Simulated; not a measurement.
# HfS2 (model structure) sheet: optical absorption, part 2 of 2

Aim: how much light one layer of HfS2 (model structure) absorbs, and at which energies. The structure is a model built here, which may or may not match a known phase.

DFT, PBE, plane-wave PAW, default files, scalar-relativistic, independent-particle optical response without local fields.

So far: The starting structure; Relaxation.

## 3. Ground state and bands

The self-consistent density comes first; it also tells whether there is a gap, which decides the occupations and the need for a Drude term.

This step: DFT, PBE, plane-wave PAW, default files, scalar-relativistic, ground state.

The cell differs from the one that the last finished run ended in (c 29.615 → 17.890 Å).

input.yaml reads:

```yaml
crystal:
  lattice:
    - [3.6524517615, -8.11425e-05, 0.0]
    - [1.8262949709, 3.1630761224, 0.0]
    - [0.0, 0.0, 17.89]
  atoms:
    - { symbol: Hf, position: [-0.0003384928, -0.0003384928, 0.5000007452] }
    - { symbol: S, position: [0.332914564, 0.332914564, 0.5807914613] }
    - { symbol: S, position: [0.6662493288, 0.6662493288, 0.4192085387] }
kpoints:
  mp_grid: { grid: [8, 8, 1] }
  band_path:
    path:
      - [0.0, 0.0, 0.0]
      - [0.0, -0.5, 0.0]
      - [0.33333333, -0.33333333, 0.0]
      - [0.0, 0.0, 0.0]
    npoints: 20
scf:
  occupations: { method: fermi_dirac, width: 0.05 }
  n_extra_bands: 7
hamiltonian:
  xc: pbe
  pseudopotentials: { kind: paw }
output:
  forces: true
  stress: true
  populations: true
  write_bands: true
```

Command:

```bash
$ dft run input.yaml --threads 4 --pin off --max-ram 8192MiB --backend cpu --events-out ev --progress --plain --runs-dir out
```

Numbers of over 12 decimals in the logs are rounded to 6 here.

Output:

```text
[...]
Crystal: 3 atoms, lattice volume = 206.686 Å³
Basis set: ecut = 420 eV, 3935 PW (Γ), exchange–correlation on 50×50×240 points (8 copies of the dense FFT grid, shifted against one another)
Bands: 26, of which v1, the nominal top of the filled ones, is band 19 counted from 1 (18 counted from 0)
Symmetry: 2 space group operations
[...]
k-points: 21 of 64 (time reversal used)
[...]
SCF iter   1: F=—  HF=-17530.203540 eV  |F-HF|=—  |Δ(HF+E_count)|=         —  Δρ=9.32e-4  dr2=2.38e-3  ethr=1.77e-3  ⟨swp⟩=7.6  Hψ=2837  notcnv=0  defer=5
[...]
SCF iter   8: F=-17530.204045 eV  HF=-17530.204045 eV  |F-HF|=5.02e-10  |Δ(HF+E_count)|=   1.32e-8  Δρ=1.26e-6  dr2=4.58e-9  ethr=2.63e-10  ⟨swp⟩=5.8  Hψ=2471  notcnv=0
SCF 1 converged in 8 iterations: F = -17530.204045 eV  dr2 = 4.58e-9
[...]
NSCF: frozen V_eff on 61 k-points
SCF converged after 8 iterations
Free energy (F): -17530.204045 eV
[...]
Internal energy: -17530.204045 eV  (E = F + TS)
E sigma→0 (E₀):  -17530.204045 eV
Entropy (-TS):   -0.000000 eV (-0.000 meV/atom)
Fermi energy:    -0.800623 eV
[...]
--- Forces (eV/Å), atoms counted from 1 ---
  atom   1  Hf    -0.00149906    -0.00086544    -0.00019932
  atom   2  S      0.00078110     0.00045094     0.00653712
  atom   3  S      0.00071835     0.00041472    -0.00635289
  max |Σ_I F_I| component: 1.51e-5 eV/Å
--- Stress (GPa, compression-positive) ---
        0.006512       0.000029       0.000070
        0.000029       0.006479       0.000041
        0.000070       0.000041       0.014530
  P = ⅓ Tr σ = 0.0092 GPa (0.092 kbar)
--- Band table (eV; the first three rows and the last of 21) ---
  k-point 0: bands = [... 15 lower, -4.0407, -2.2645, -1.4395, -1.4395, 0.6328, 0.6328, 1.3816, 3.8689, ... 3 higher]
  k-point 1: bands = [... 15 lower, -3.9514, -2.4120, -1.9722, -1.8190, 0.6121, 1.1219, 1.7100, 3.5794, ... 3 higher]
  k-point 2: bands = [... 15 lower, -3.7931, -3.7734, -2.3212, -1.9332, 0.2602, 1.8864, 2.2457, 3.5901, ... 3 higher]
  k-point 20: bands = [... 15 lower, -3.8157, -3.6641, -2.6803, -2.4891, -0.1289, 2.6440, 2.6888, 4.7807, ... 3 higher]
--- Löwdin populations: 3 sites ---
  site symbol       q [e]
     0     Hf     25.2096
     1      S      6.3211
     2      S      6.3211
  spilling = 0.003900 (of n_electrons = 38.000000)
```

Wall time 2.1 s (4 threads of AMD EPYC 9R45, shared host); peak memory 0.64 GiB.

Numbers from this step:

```
free energy                  : -17530.2040 eV
Fermi energy                 : -0.8006 eV
gap by band count            : 1.311 eV
electrons                    : 38
symmetry operations          : 2
gap on the path              : 1.311 eV
least direct gap on the path : 2.072 eV
```

There is a gap, 1.31 eV on the path, so no carriers' term is needed. The cell is left with forces up to 0.01 eV/Å after its relaxation.

Electronic bands along the path, in eV, zero at the Fermi level; v1 is the highest filled band, c1 the lowest empty one:

```
  point     v4     v3     v2     v1    c1    c2    c3    c4
      Γ  -3.24  -1.46  -0.64  -0.64  1.43  1.43  2.18  4.67
halfway  -2.99  -2.97  -1.52  -1.13  1.06  2.69  3.05  4.39
      M  -3.02  -2.86  -1.88  -1.69  0.67  3.44  3.49  5.58
halfway  -2.99  -2.82  -2.48  -1.97  1.49  3.19  3.28  4.98
      K  -4.01  -2.45  -2.45  -2.38  2.14  2.99  2.99  5.27
halfway  -3.29  -2.73  -2.17  -1.17  1.78  2.04  3.46  4.39
      Γ  -3.24  -1.46  -0.64  -0.64  1.43  1.43  2.18  4.67
```

## 4. Spectrum

With the density converged, the vertical transitions are summed over the zone.

This step: DFT, PBE, plane-wave PAW, default files, scalar-relativistic, independent-particle optical response without local fields.

input.yaml, the sections that differ from step 3:

```yaml
kpoints:
  mp_grid: { grid: [8, 8, 1] }
scf:
  occupations: { method: fixed }
output:
  optics:
    e_range: [0, 10]
    de: 0.05
    sigma: 0.1
    nscf_kmesh: { grid: [16, 16, 1] }
    bands: { spectra_wanted_up_to: 10 }
# crystal, hamiltonian: as in step 3
```

Output:

```text
[...]
Crystal: 3 atoms, lattice volume = 206.686 Å³
Basis set: ecut = 420 eV, 3935 PW (Γ)
Bands: 23, of which v1, the nominal top of the filled ones, is band 19 counted from 1 (18 counted from 0)
Symmetry: 2 space group operations
[...]
k-points: 21 of 64 (time reversal used)
[...]
SCF iter   1: F=—  HF=-17530.203195 eV  |F-HF|=—  |Δ(HF+E_count)|=         —  Δρ=9.33e-4  dr2=2.18e-3  ethr=1.77e-3  ⟨swp⟩=5.3  Hψ=2077  notcnv=0  defer=32
[...]
SCF iter  11: F=-17530.204069 eV  HF=-17530.204069 eV  |F-HF|=2.55e-11  |Δ(HF+E_count)|=  1.09e-11  Δρ=1.82e-8  dr2=7.74e-13  ethr=1.00e-12  ⟨swp⟩=6.7  Hψ=1978  notcnv=0
SCF 1 converged in 11 iterations: F = -17530.204069 eV  dr2 = 7.74e-13
[...]
output.optics: what the bands over the 41 summed would add to eps1, eps2 and the energy-loss function is held between a lower and an upper bound (9 Lanczos steps). eps1, eps2 and their loss function (loss_summed_bands) are given on every row as the summed bands alone make them. Along an axis, on a row where the two bounds hold the loss function to about 1 % of the greater of itself and 0.5 % of |1/eps|, its cell (loss_completed) is given, with the completed eps1 and eps2 that it is formed of (a cell that is left empty reads nan in the table and null in the record). The two bounds hold it so along every axis on all 201 rows up to 10.000 eV. [rest of the remark cut]
SCF converged after 11 iterations
Free energy (F): -17530.204069 eV
[...]
Internal energy: -17530.204069 eV  (E = F + TS)
E sigma→0 (E₀):  -17530.204069 eV
Fermi energy:    -1.439369 eV
[...]
--- Band table (eV; the first three rows and the last of 21) ---
  k-point 0: bands = [... 15 lower, -4.0406, -2.2644, -1.4394, -1.4394, 0.6329, 0.6329, 1.3818, 3.8706]
  k-point 1: bands = [... 15 lower, -3.9513, -2.4119, -1.9721, -1.8189, 0.6122, 1.1220, 1.7101, 3.5798]
  k-point 2: bands = [... 15 lower, -3.7930, -3.7733, -2.3211, -1.9331, 0.2603, 1.8866, 2.2459, 3.5905]
  k-point 20: bands = [... 15 lower, -3.8156, -3.6640, -2.6802, -2.4890, -0.1287, 2.6442, 2.6890, 4.7808]
```

Wall time 18 s (4 threads); peak memory 1.5 GiB; 69 s of CPU time.

Read-outs, printed or worked out from the files:

* static polarisability along x: 4.486 Å
* onset (0.5 % absorbance, or the direct gap if higher): 2.072 eV
* strongest absorbance peak: 2.569 eV
* peak absorbance: 20.71 %
* least direct gap on the mesh: 2.072 eV
* bands summed: 41
* spectra valid up to: 13.93 eV
* program's estimate of the k-sum error in Im epsilon: 0.18 %
* electrons in the f-sum: 19.87

The absorbance of the free sheet, E ∥ x or y has structure finer than the step of the table below, so its rows give means over 0.25 eV, whole bins alone (the curve runs from 0 to 10 eV). Peaks (eV: height): 2.550: 20.6, 4.600: 7.10, 5.350: 18.5, 6.350: 18.4, 8.800: 12.0, 9.800: 11.6.

Absorbance of the free sheet, E ∥ x or y against photon energy; means over each step:

```
photon energy (eV)  absorbance of the free sheet, E ∥ x or y (%)
              1.75                                       0.00173
              2.00                                          1.02
              2.25                                          6.75
              2.50                                          18.0
              2.75                                          14.1
              3.00                                          8.28
              3.25                                          5.41
              3.50                                          3.78
              3.75                                          3.01
              4.00                                          3.09
              4.25                                          3.68
              4.50                                          5.85
              4.75                                          4.69
              5.00                                          5.64
              5.25                                          13.9
              5.50                                          16.0
              5.75                                          13.5
              6.00                                          14.9
              6.25                                          16.8
              6.50                                          15.0
              6.75                                          13.4
              7.00                                          14.8
              7.25                                          12.9
              7.50                                          10.3
              7.75                                          9.20
              8.00                                          10.4
              8.25                                          8.93
              8.50                                          8.79
              8.75                                          11.2
              9.00                                          10.2
              9.25                                          9.21
              9.50                                          9.17
              9.75                                          11.0
```

Table of Im polarisability per area, E ∥ x or y by photon energy; read off at these points:

```
photon energy (eV)  Im polarisability per area, E ∥ x or y (Å)
             1.750                                           0
             2.000                                       0.449
             2.250                                        4.47
             2.500                                        15.2
             2.550                                        16.3
             2.750                                        8.90
             3.000                                        4.68
             3.250                                        2.73
             3.500                                        1.74
             3.750                                        1.28
             4.000                                        1.25
             4.250                                        1.39
             4.500                                        2.23
             4.600                                        2.61
             4.750                                        1.45
             5.000                                        1.82
             5.250                                        5.05
             5.350                                        6.76
             5.500                                        5.42
             5.750                                        4.26
             6.000                                        4.65
             6.250                                        4.96
             6.350                                        5.65
             6.500                                        4.08
             6.750                                        3.53
             7.000                                        3.99
             7.250                                        3.23
             7.500                                        2.40
             7.750                                        2.00
             8.000                                        2.42
             8.250                                        1.85
             8.500                                        1.70
             8.750                                        2.42
             9.000                                        1.95
             9.250                                        1.70
             9.500                                        1.65
             9.750                                        2.07
            10.000                                        1.85
```

Re polarisability per area, E ∥ x or y against photon energy:

photon energy (eV), Re polarisability per area, E ∥ x or y (Å) and a bar from the least value:
```
      0.0        4.5 #################
      0.5        4.6 ##################
      1.0        5.0 ##################
      1.5        5.8 #####################
      2.0        9.4 ##############################
      2.5        8.2 ###########################
      3.0       -2.2 
      3.5       -0.2 #####
      4.0        1.5 ##########
      4.5        2.8 #############
      5.0        4.0 ################
      5.5        0.9 ########
      6.0        1.3 #########
      6.5       -1.4 ##
      7.0       -1.0 ###
      7.5       -1.6 ##
      8.0       -1.1 ###
      8.5       -0.6 ####
      9.0       -1.0 ###
      9.5       -0.7 ####
     10.0       -1.2 ###
```

## 5. Static response with local fields

Perturbation theory gives the static response with local fields and the functional's kernel, and it needs no empty bands.

This step: DFT, PBE, plane-wave PAW, default files, scalar-relativistic, static field response by perturbation theory with local fields.

input.yaml, the sections that differ from step 4:

```yaml
crystal:
  lattice:
    - [3.6524517615, -8.11425e-05, 0.0]
    - [1.8262949709, 3.1630761224, 0.0]
    - [0.0, 0.0, 17.89]
  atoms:
    - { symbol: Hf, position: [-0.0003384928, -0.0003384928, 0.5000007452] }
    - { symbol: S, position: [0.332914564, 0.332914564, 0.5807914613] }
    - { symbol: S, position: [0.6662493288, 0.6662493288, 0.4192085387] }
  periodic: [true, true, false]
dielectric: {}
# kpoints, scf, hamiltonian: as in step 4
# output: removed
```

Output:

```text
[...]
Crystal: 3 atoms, lattice volume = 341.758 Å³
Basis set: ecut = 420 eV, 6567 PW (Γ), exchange–correlation on 50×50×400 points (8 copies of the dense FFT grid, shifted against one another)
Bands: 23, of which v1, the nominal top of the filled ones, is band 19 counted from 1 (18 counted from 0)
Symmetry: 2 space group operations
k-points: 34 of 64 (irreducible under 1 space group operation, time reversal used)
[...]
SCF iter   1: F=—  HF=-17530.201746 eV  |F-HF|=—  |Δ(HF+E_count)|=         —  Δρ=7.08e-4  dr2=2.06e-3  ethr=1.77e-3  ⟨swp⟩=7.2  Hψ=4230  notcnv=0  defer=65
[...]
SCF iter  11: F=-17530.204042 eV  HF=-17530.204042 eV  |F-HF|=7.64e-11  |Δ(HF+E_count)|=  1.24e-10  Δρ=1.04e-7  dr2=4.57e-11  ethr=1.00e-12  ⟨swp⟩=12.8  Hψ=3956  notcnv=0
SCF 1 converged in 11 iterations: F = -17530.204042 eV  dr2 = 4.57e-11
[...]
DFPT response loops at Γ: preconditioner auto → none (the input reference at scf.mixing.eps_inf says where Resta's filter doesn't serve); β = 0.50; Broyden in place of MSR1
── the response to a field inside a basis, on 12×12×1 k-points: an SCF that follows is theirs, and a resumed run solves both again ──
Bands: 20, of which v1, the nominal top of the filled ones, is band 19 counted from 1 (18 counted from 0)
k-points: 42 of 144 (time reversal used)
[...]
Eigensolver: Dense (42 Hₖ)
SCF iter   1: F=—  HF=-17530.199811 eV  |F-HF|=—  |Δ(HF+E_count)|=         —  Δρ=7.99e-5  dr2=1.12e-5  ethr=1.00e-1
[...]
SCF iter   6: F=-17530.199814 eV  HF=-17530.199814 eV  |F-HF|=2.00e-9  |Δ(HF+E_count)|=   8.37e-8  Δρ=2.16e-6  dr2=9.98e-9  ethr=6.93e-10
SCF 1 converged in 6 iterations: F = -17530.199814 eV  dr2 = 9.98e-9
[...]
SCF converged after 11 iterations
Free energy (F): -17530.204042 eV
[...]
Internal energy: -17530.204042 eV  (E = F + TS)
E sigma→0 (E₀):  -17530.204042 eV
Fermi energy:    -6.406793 eV
[...]
--- Band table (eV; the first three rows and the last of 34) ---
  k-point 0: bands = [... 15 lower, -9.0080, -7.2318, -6.4068, -6.4068, -4.3345, -4.3345, -3.5857, -1.0912]
  k-point 1: bands = [... 15 lower, -8.9187, -7.3793, -6.9395, -6.7863, -4.3552, -3.8454, -3.2573, -1.3881]
  k-point 2: bands = [... 15 lower, -8.7604, -8.7407, -7.2885, -6.9004, -4.7071, -3.0808, -2.7216, -1.3773]
  k-point 33: bands = [... 15 lower, -8.7830, -8.6314, -7.6476, -7.4564, -5.0961, -2.3232, -2.2784, -0.1866]
--- Dielectric response (ions clamped): 3 representative field directions + reference, inside a basis on a mesh of 144 k-points (Σ response iterations 21) ---
  ε∞ (high-frequency dielectric tensor):
        2.770191    -0.001393     0.000000
       -0.001393     2.771800     0.000000
        0.000000     0.000000     1.158179
  α∞ (the layer's polarisability for a field applied outside it; Å, Gaussian; ε∞ is over the cell's 29.581 Å):
        4.167057    -0.003280     0.000000
       -0.003280     4.170845     0.000000
        0.000000     0.000000     0.372356
  Born effective charges Z* (e; rows j = field, columns β = displacement):
    site 0:
         6.70118   -0.00675   -0.00062
        -0.00675    6.70898   -0.00036
        -0.00013   -0.00008    0.41702
    site 1:
        -3.35115    0.00252    0.00040
         0.00252   -3.35406    0.00023
         0.00004    0.00002   -0.20846
    site 2:
        -3.35003    0.00423    0.00022
         0.00423   -3.35492    0.00013
         0.00010    0.00006   -0.20856
  Z* charge neutrality: 6.828e-3 e pre-enforcement
  solved inside a basis spanned on kpoints, on 12×12×1 k-points, its susceptibility summed on 16×16×1: ε∞ is read to err by 9.3e-3, Z* by 6.1e-2 e (field_mesh: kpoints solves on kpoints); Z* is corrected for what the basis lacks
```

Wall time 27 s (4 threads); peak memory 1.6 GiB; 1.7 min of CPU time.

This step gave:

* static polarisability along x: 4.167 Å

Polarisability per area with local fields (Å):

```
4.17 0.00 0.00
0.00 4.17 0.00
0.00 0.00 0.37
```

Diagonal elements. Born, by row:

```
atom  Z*xx (e)  Z*yy (e)  Z*zz (e)
 Hf1     6.701     6.709     0.417
  S2    -3.351    -3.354    -0.208
  S3     -3.35    -3.355    -0.209
```

The principal values of the polarisability per area with local fields are 0.37, 4.17 and 4.17 Å.

## 6. Results

* gap on the path: 1.31 eV
* least direct gap on the path: 2.07 eV
* static polarisability along x: 4.49 Å
* onset (0.5 % absorbance, or the direct gap if higher): 2.07 eV
* strongest absorbance peak: 2.57 eV
* peak absorbance: 20.7 %
* static polarisability along x (static response with local fields): 4.17 Å

In words: At this level (PBE, independent particles) the HfS2 sheet has a static in-plane polarisability of 4.49 Å (4.17 Å with local fields) and absorbs 6.0 % of green light at normal incidence. The gap is indirect (1.31 eV), so absorption without phonons can begin only at the direct gap of 2.07 eV. Lines 0.1 eV wide carry a tail of absorption under the direct gap, past the threshold already at 1.99 eV. In the base run the highest peak of the absorbance is 20.7 % of normally incident light, at 2.57 eV (E ∥ x, up to 10 eV). With local fields and the functional's kernel the static response is 4.17 against 4.49 for independent particles (-7 %). In the base spectrum excitons and phonon-assisted transitions are missing, and so are local fields; PBE gaps are as a rule too small, which pulls the onset down and the polarisability up. In the base run ε includes the program's bounded estimate of what the bands above those summed add. Spin-orbit coupling is left out although heavy atoms are present. In the base run the cell is 17.9 Å high, and the in-plane polarisability is (ε − 1) times that height over 4π; a run in another cell uses its own height.

[Logs are printed without paths, hosts, clocks, repeated set-up lines and the standing remarks that a program may print on its own settings, such as how far it seeks lower states.]

[Hosts, paths, dates, database ids (printed as entryN), source tags and the programs' standing remarks are cut or masked in the printed files.]
